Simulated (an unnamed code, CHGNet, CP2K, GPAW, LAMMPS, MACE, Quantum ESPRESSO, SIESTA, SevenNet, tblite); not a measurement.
**GPAW on In2O3 with crystalline order left by the classical run (85 atoms): settings against a plane-wave reference**

How do the settings of GPAW change the result for In2O3 with crystalline order left by the classical run (85 atoms)? A plane-wave run serves as the yardstick.

Method: the method is named at each step, in GPAW 26.7.0.

### 1. Starting point

The cell holds 85 atoms: 34 In and 51 O. Its edges and angles: a = 10.561 Å, b = 10.561 Å, c = 10.561 Å, α = 90.0°, β = 90.0°, γ = 90.0°. 85 atoms (34 Sc, 51 O) placed at random at 3.63 g/cm³, melted at 5000 K for 10 ps at fixed volume with the Morse and Coulomb pair potential with partial charges (Pedone, Malavasi, Menziani, Cormack and Segre, J. Phys. Chem. B 110, 11780 (2006)). Quenched from 5000 K to 300 K at 10 K/ps and fixed volume, held 10 ps at zero pressure, then minimised at fixed cell. Then Sc was replaced by In and the cell scaled by 1.038 (the potential has no terms for the new elements, so the cell is a start for a DFT relaxation).

The yardstick, on the same geometry:

| Quantity | Value |
| --- | --- |
| method | Kohn-Sham DFT, PBE, PAW, plane waves (unnamed code); cutoff 420 eV, Γ point, fermi-dirac smearing of 0.05 eV; PAW set soft_2 |
| r.m.s. force component | 0.2336 eV/Å |
| longest force | 1.087 eV/Å |
| pressure | -2.215 GPa |
| gap (highest filled to lowest empty level) | 0.2719 eV |
| SCF cycles | 11 |
| time | 22 s on 4 threads of Arm Neoverse V2, shared host |
| CPU time | 82 s |

### 2. PBE, LCAO dzp, h 0.18 Å

Method: Kohn-Sham DFT, PBE, PAW, atomic orbitals (dzp).

File run.py:

```python
import numpy as np
from ase.io import read
from gpaw import GPAW, FermiDirac

atoms = read("structure.xyz")
atoms.calc = GPAW(
    mode="lcao",
    basis="dzp",
    h=0.18,
    xc="PBE",
    kpts={"size": (1, 1, 1), "gamma": True},
    occupations=FermiDirac(0.05),
    maxiter=200,
    symmetry={"point_group": False},
    txt="gpaw.txt",
)
energy = atoms.get_potential_energy(force_consistent=True)
forces = atoms.get_forces()
print(f"energy {energy:.6f} eV")
print("forces (eV/A)")
for i, (a, f) in enumerate(zip(atoms, forces)):
    print(f"{i:4d} {a.symbol:2s} {f[0]:10.5f} {f[1]:10.5f} {f[2]:10.5f}")
print(f"Fermi level {atoms.calc.get_fermi_level():.4f} eV")
for k in range(len(atoms.calc.get_ibz_k_points())):
    for s in range(atoms.calc.get_number_of_spins()):
        e = atoms.calc.get_eigenvalues(kpt=k, spin=s)
        n = np.searchsorted(e, atoms.calc.get_fermi_level())
        print(f"k {k} spin {s} levels about the Fermi level:", np.round(e[max(n - 6, 0):n], 4).tolist(), "|", np.round(e[n:n + 6], 4).tolist())
```

File structure.xyz:

```xyz
85
Lattice="10.56142 0.00000 0.00000 0.00000 10.56142 0.00000 0.00000 0.00000 10.56142" Properties=species:S:1:pos:R:3 pbc="T T T"
In 0.93585 8.71792 10.48527
In 1.85723 5.99255 8.92789
In 7.69790 5.60780 5.54031
In 9.84483 6.84961 2.37378
In 8.45125 6.72815 9.25233
In 10.13939 3.38451 7.01764
In 1.77347 3.68805 3.73283
In 9.96248 0.76634 1.64547
In 10.32960 7.16603 6.12425
In 3.62838 6.26482 6.07313
In 1.53595 1.12437 9.14313
In 5.22040 8.26621 3.37047
In 7.72726 10.07866 4.55704
In 2.79783 0.81471 2.18484
In 5.81248 4.65716 8.79650
In 0.52131 3.96191 0.47114
In 3.74930 3.53702 0.83773
In 6.49105 1.20009 2.35720
In 4.72634 7.70709 10.17551
In 0.69346 0.83699 5.16211
In 8.66269 3.33002 3.74096
In 7.14163 5.04836 1.65508
In 2.96829 3.22673 7.38623
In 6.50541 8.29029 7.21862
In 8.30371 2.64595 9.86141
In 1.81139 8.79640 3.71741
In 2.81494 6.22575 2.17935
In 2.54330 8.98597 7.57972
In 7.59683 9.31380 0.51160
In 6.77325 1.90169 6.88045
In 9.11461 10.28556 7.81154
In 4.90916 3.54484 4.45787
In 4.75317 0.94662 9.70373
In 4.04555 0.45847 5.38463
O 2.43599 5.17805 0.29392
O 9.83479 5.15450 5.97734
O 4.40823 8.13483 6.88647
O 2.12623 10.53808 0.30934
O 3.04285 1.90813 4.15983
O 10.47619 7.82073 4.17144
O 5.55964 5.33035 5.55235
O 8.93158 3.84277 1.10958
O 6.16143 6.81190 8.88712
O 4.72687 7.15219 1.63142
O 8.85015 1.85427 7.88315
O 3.55835 0.23203 8.05741
O 1.23495 1.92873 7.05429
O 9.70415 9.35562 0.99129
O 0.59059 9.82085 8.49476
O 5.97724 0.85146 4.49209
O 6.81961 9.53812 2.51320
O 0.72039 4.17831 8.69986
O 8.19777 8.88754 9.07300
O 4.71462 2.43483 6.36833
O 7.01109 10.36223 6.92100
O 9.55302 10.25250 5.73950
[... 25 atom lines left out ...]
O 6.65908 8.21298 4.96408
O 7.70646 3.38346 5.68490
O 2.60128 4.40686 5.59871
O 8.26959 5.55045 3.46108
```

Started as:

```
> OMP_NUM_THREADS=1 python run.py > output.txt
```

The program printed:

```text
energy -441.016915 eV
forces (eV/A)
   0 In   -0.45376    0.24262    0.11771
   1 In   -0.40330   -0.33564    0.00419
   2 In   -0.92765   -0.11600    0.41869
   3 In    0.32119   -0.08944   -0.27861
   4 In    0.86646   -0.74318    0.26675
   5 In   -0.24600    0.47591   -0.09559
   6 In   -0.30036   -0.01180    0.09735
   7 In   -0.10675    0.10113   -0.30941
   8 In    0.46871   -0.07061   -0.04586
   9 In    0.44349    0.00874   -0.28747
  10 In   -0.16552   -0.09977    0.40002
  11 In   -0.14432    0.08866    0.09804
  12 In    0.22772   -0.30172    0.60893
  13 In    0.05138   -0.07037   -0.21282
  14 In    0.04105   -0.08028   -0.11776
  15 In   -0.26279    0.18788    0.27645
  16 In    0.27713    0.18651    0.08136
  17 In   -0.31772    0.36839   -0.51293
  18 In   -0.01444    0.38664    0.19832
  19 In   -0.19058    0.15689   -0.06991
  20 In    0.31434   -0.59592   -0.20104
  21 In   -0.49971    0.02186   -0.70798
  22 In    0.08693    0.17843   -0.15305
  23 In   -0.84298    0.57638   -0.07371
[...]
77 O     0.06439   -0.03246   -0.27955
  78 O    -0.19334    0.26875    0.08271
  79 O    -0.13871    0.22811    0.55783
  80 O     0.09263    0.08606    0.13037
  81 O     0.23654   -0.23115   -0.09282
  82 O     0.34081    0.09007    0.14303
  83 O     0.30887    0.03524    0.05132
  84 O     0.26170   -0.06286   -0.11902
Fermi level 5.1573 eV
k 0 spin 0 levels about the Fermi level: [4.8766, 4.9115, 4.9239, 4.9654, 4.985, 5.0245] | [5.2458, 7.9171, 8.0249, 8.0897, 8.2832, 8.3905]
```

gpaw.txt:

```text
Input parameters:
  mode=LCAO(),
  basis={'default': 'dzp'},
  h=0.18,
  kpts=MonkhorstPack(size=(1, 1, 1), gamma=True),
  maxiter=200,
  occupations=Occupations(name='fermi-dirac', width=0.05, fixmagmom=False),
  symmetry=Symmetry(point_group=False),
  xc=XC(name='PBE')
Unit cell  # Å
| periodic |         x |         y |         z |   lengths |    angles |
|----------|-----------|-----------|-----------|-----------|-----------|
|      yes | 10.561420 |  0.000000 |  0.000000 | 10.561420 | 90.000000 |
|      yes |  0.000000 | 10.561420 |  0.000000 | 10.561420 | 90.000000 |
|      yes |  0.000000 |  0.000000 | 10.561420 | 10.561420 | 90.000000 |
Number of symmetries: 1
Symmetry operations  # r_c * U_cc + t_c -> r_c
|   | kind |            matrix            |
|---|------|------------------------------|
| 0 |  E   |  1, 0, 0,  0, 1, 0,  0, 0, 1 |
BZ-sampling:
  Number of BZ points: 1
  Number of IBZ points: 1
  Monkhorst-Pack size: [1, 1, 1]
  Monkhorst-Pack shift: [0, 0, 0]
[... lines left out ...]
  Fermi-Dirac:
[... lines left out ...]
interpolation: tri-quintic # 5. degree polynomial
convergence criteria:
- Maximum [total energy] change in last 3 cyles: 0.0005 eV / valence electron
- Maximum integral of absolute [dens]ity change: 0.0001 electrons / valence electron
- Maximum integral of absolute [eigenst]ate change: 4e-08 eV^2 / valence electron
maximum number of iterations: 200
SCF iterations
|iter     |      energy | eigst |  dens |
|---------|-------------|-------|-------|
|iter:   1| -493.058532 |      c|       |
|iter:   2| -478.539873 |      c| -0.99 |
|iter:   3| -441.809089 |      c| -1.04 |
|iter:   4| -441.695609 |      c| -1.55 |
|iter:   5| -443.151943 |      c| -1.77 |
|iter:   6| -441.576390 |      c| -1.96 |
|iter:   7| -441.261310 |      c| -2.39 |
|iter:   8| -441.129727 |      c| -2.67 |
|iter:   9| -441.029906c|      c| -2.84 |
|iter:  10| -441.000358c|      c| -3.01 |
|iter:  11| -440.976021c|      c| -3.12 |
|iter:  12| -440.967094c|      c| -3.32 |
|iter:  13| -440.962604c|      c| -3.58 |
|iter:  14| -440.965820c|      c| -3.78 |
|iter:  15| -440.963748c|      c| -3.92 |
|iter:  16| -440.963050c|      c| -4.30c|
Converged in 16 steps
Energy contributions relative to reference atoms: (reference = -5543247.735803)
Energy contributions:
  Kinetic:         912.505982
  Coulomb:        -809.659332
  Zero:              9.896864
  External:          0.000000
  Xc:             -553.652700
  Entropy:          -0.107729
  Spinorbit:         0.000000
  ----------------------------
  Free energy:    -441.016915
  Extrapolated:   -440.963050
dipole moment: (18.699577, 14.997698, 20.940758)  # |e|*Ang
Fermi level: 5.157
Eigenvalues  # (at kpt = [0.000, 0.000, 0.000])
| band index |      eig [eV] | occ [0-2] |
|------------|---------------|-----------|
|          0 |       -12.788 |     2.000 |
|        ... |               |           |
|        366 |         4.843 |     1.996 |
|        367 |         4.847 |     1.996 |
[...]
|        381 |         8.653 |     0.000 |
|        ... |               |           |
|        452 |        14.574 |     0.000 |
Gap: 0.221 eV
Transition (v -> c):
  (s=0, k=0, n=373, [0.00, 0.00, 0.00]) -> (s=0, k=0, n=374, [0.00, 0.00, 0.00])
No difference between direct/indirect transitions
```

Banners, paths, timers and routine set-up lines are dropped from the logs unmarked, and long logs keep their key lines alone; longer cuts are marked.

Numbers from this run, and their distance from the reference:

| Property | Result |
| --- | --- |
| r.m.s. force component | 0.2602 eV/Å |
| r.m.s. difference of force components | 78.01 meV/Å |
| longest difference of force vectors | 282.4 meV/Å |
| force difference over r.m.s. force | 33.4 % |
| slope of forces against the reference's | 1.065 |
| correlation of force components | 0.9558 |
| gap (highest filled to lowest empty level) | 0.2213 eV |
| gap difference | -0.0506 eV |

This run lies far from the reference in forces at the same functional.

Length of the force difference by element (eV/Å):

```
element  atoms  mean  most
     In     34  0.14  0.28
      O     51  0.11  0.26
```

Levels nearest the highest filled one (eV from it): -0.15, -0.11, -0.10, -0.06, -0.04, 0.00, 0.22, 2.89, 3.00, 3.07, 3.26, 3.37.

Local excerpt of 10 atoms (numbers count through the whole input) about In5, which bears the longest force; x, y, z are measured from there.

```
atom      x      y      z  distance (Å)  bonds     Fx     Fy  Fz (eV/Å)
 In5   0.00   0.00   0.00          0.00      6   0.87  -0.74       0.27
 O75   2.11   0.13   0.45          2.16      3   0.16   0.16       0.19
 O53  -0.25   2.16  -0.18          2.18      4  -0.43  -0.35      -0.42
 O63  -0.45  -2.12  -0.35          2.19      3  -0.20   0.04      -0.39
 O70  -0.40   0.14   2.19          2.23      4   0.39   0.38       0.44
 O72  -0.10   0.41  -2.28          2.32      4  -0.23   0.12       0.07
 O43  -2.29   0.08  -0.37          2.32      4   0.26   0.30      -0.10
In24  -1.95   1.56  -2.03          3.22      6  -0.84   0.58      -0.07
In29  -0.85   2.59   1.82          3.28      6  -0.04   0.16      -0.02
In15  -2.64  -2.07  -0.46          3.39      5   0.04  -0.08      -0.12
```

Atoms are counted from 1 here, from 0 in the log.

Forces lie 33 % from the reference's.

### 3. PBE, LCAO dzp, h 0.22 Å

Method: Kohn-Sham DFT, PBE, PAW, atomic orbitals (dzp).

Edit run.py of step 2 so:

```diff
@@ -8,3 +8,3 @@
     basis="dzp",
-    h=0.18,
+    h=0.22,
     xc="PBE",
```

structure.xyz is that of step 2.

The program printed:

```text
energy -426.941022 eV
forces (eV/A)
   0 In   -0.45323    0.25237    0.11983
   1 In   -0.39566   -0.33748   -0.00491
   2 In   -0.91671   -0.11346    0.42937
   3 In    0.32472   -0.08535   -0.28192
   4 In    0.86977   -0.75736    0.26590
   5 In   -0.25817    0.46476   -0.08872
   6 In   -0.31591   -0.00690    0.09239
   7 In   -0.12123    0.11490   -0.30507
   8 In    0.47011   -0.06922   -0.03339
   9 In    0.43512    0.00542   -0.27616
  10 In   -0.16737   -0.10315    0.39917
  11 In   -0.12743    0.09898    0.08372
[...]
80 O     0.18818    0.09592    0.30195
  81 O     0.49060   -0.03808   -0.21401
  82 O     0.38172    0.20632   -0.01806
  83 O     0.10800    0.10152    0.12514
  84 O     0.11043    0.19684   -0.30539
Fermi level 5.1581 eV
k 0 spin 0 levels about the Fermi level: [4.8807, 4.9144, 4.9259, 4.9689, 4.9883, 5.0286] | [5.2435, 7.9204, 8.0282, 8.0933, 8.2869, 8.3938]
```

gpaw.txt:

```text
Input parameters:
  mode=LCAO(),
  basis={'default': 'dzp'},
  h=0.22,
  kpts=MonkhorstPack(size=(1, 1, 1), gamma=True),
  maxiter=200,
  occupations=Occupations(name='fermi-dirac', width=0.05, fixmagmom=False),
  symmetry=Symmetry(point_group=False),
  xc=XC(name='PBE')
[... lines left out ...]
  Fermi-Dirac:
[... lines left out ...]
convergence criteria:
- Maximum [total energy] change in last 3 cyles: 0.0005 eV / valence electron
[... lines left out ...]
Converged in 16 steps
[... lines left out ...]
  Free energy:    -426.941022
[... lines left out ...]
Fermi level: 5.158
[... lines left out ...]
|          0 |       -12.803 |     2.000 |
|        ... |               |           |
|        366 |         4.847 |     1.996 |
|        367 |         4.851 |     1.996 |
[...]
|        381 |         8.656 |     0.000 |
|        ... |               |           |
|        452 |        14.577 |     0.000 |
Gap: 0.215 eV
Transition (v -> c):
  (s=0, k=0, n=373, [0.00, 0.00, 0.00]) -> (s=0, k=0, n=374, [0.00, 0.00, 0.00])
No difference between direct/indirect transitions
```

Compared with the plane-wave run:

```yaml
r_m_s_force_component: 0.2896 eV/Å
r_m_s_difference_of_force_components: 147.4 meV/Å
longest_difference_of_force_vectors: 509.1 meV/Å
force_difference_over_r_m_s_force: 63.09 %
slope_of_forces_against_the_reference_s: 1.07
correlation_of_force_components: 0.8633
spacing_of_highest_filled_and_lowest_empty_level: 0.2149 eV
gap_difference: -0.057 eV
energy_less_the_same_level_run_s: 165.6 meV/atom
r_m_s_force_difference_from_the_same_level_run: 127.8 meV/Å
```

This is a coarse setting, run to see what it loses.

Against the first run (33 %), the force difference from the reference is 63 %: the grid matters here.

The forces add up to 1.5 eV/Å instead of zero, usually a sign of too coarse a grid.

### 4. The ladder

Differences are against the plane-wave reference, forces as r.m.s. over components; share is that over the reference's r.m.s. force, slope the least-squares factor from reference forces to these. Total energies of different programs have different zeros and aren't compared.

```
                                  run  Δ force, r.m.s. (meV/Å)  share (%)  slope  Δ gap (eV)  cores  CPU time  memory (GiB)
                            reference                        -          -      -           -      4      82 s           1.7
         GPAW PBE, LCAO dzp, h 0.18 Å                     78.0       33.4  1.065     -0.0506      1         -             -
GPAW PBE, LCAO dzp, h 0.22 Å (coarse)                      147       63.1  1.070      -0.057      1         -             -
```

Rows marked coarse were listed beforehand as settings not expected to be converged; some can still land near the reference.

CPU time is summed over cores on a shared host, where runs went side by side, so it is rough. Memory under MPI is the largest rank's times the ranks.

Within one program, basis, potentials and functional, energies share a zero. Each run against its twin at the usual cutoff or grid and solver:

```
                         run                twin  Δ energy (meV/atom)  Δ force, r.m.s. (meV/Å)
GPAW PBE, LCAO dzp, h 0.22 Å  LCAO dzp, h 0.18 Å                  166                      128
```

### 5. What came out

```
nearest in forces : GPAW PBE, LCAO dzp, h 0.18 Å, 33 %
```

In words: The PBE run in local orbitals, coarse settings apart, differs by 33 % (GPAW PBE, LCAO dzp, h 0.18 Å); basis, grid and potentials can all enter. Runs with settings chosen to be coarse differ by 63 % (GPAW PBE, LCAO dzp, h 0.22 Å), their programs' other errors included. At the same functional, gaps differ from the reference's 0.272 eV by between -0.06 and -0.05 eV. The quench rate of 10 K/ps is many orders above laboratory rates, so the cell is likely richer in defects and strain than a real sample. The network of bonds at the start is that of the classical potential that made the cell, and needn't be the one that DFT or experiment would give. The reference's stress is far from hydrostatic: its diagonal is -4.6, 0.4, -2.5 GPa, compression counted positive. The reference's pressure of -2.2 GPa belongs to a cell and atoms that aren't relaxed at this level. The electronic-structure runs sample only Γ, in a cell whose shortest periodic width is 11 Å.

[Also dropped from logs without a mark: logging warnings of Python, and SIESTA's first energy breakdown and zero terms.]

[Logs are printed without paths, hosts, clocks, repeated set-up lines and the standing remarks that a program may print on its own settings, such as how far it seeks lower states.]

[Hosts, paths, dates, database ids (printed as entryN), source tags and the programs' standing remarks are cut or masked in the printed files.]

[This study's Quantum ESPRESSO runs used version 7.5.]
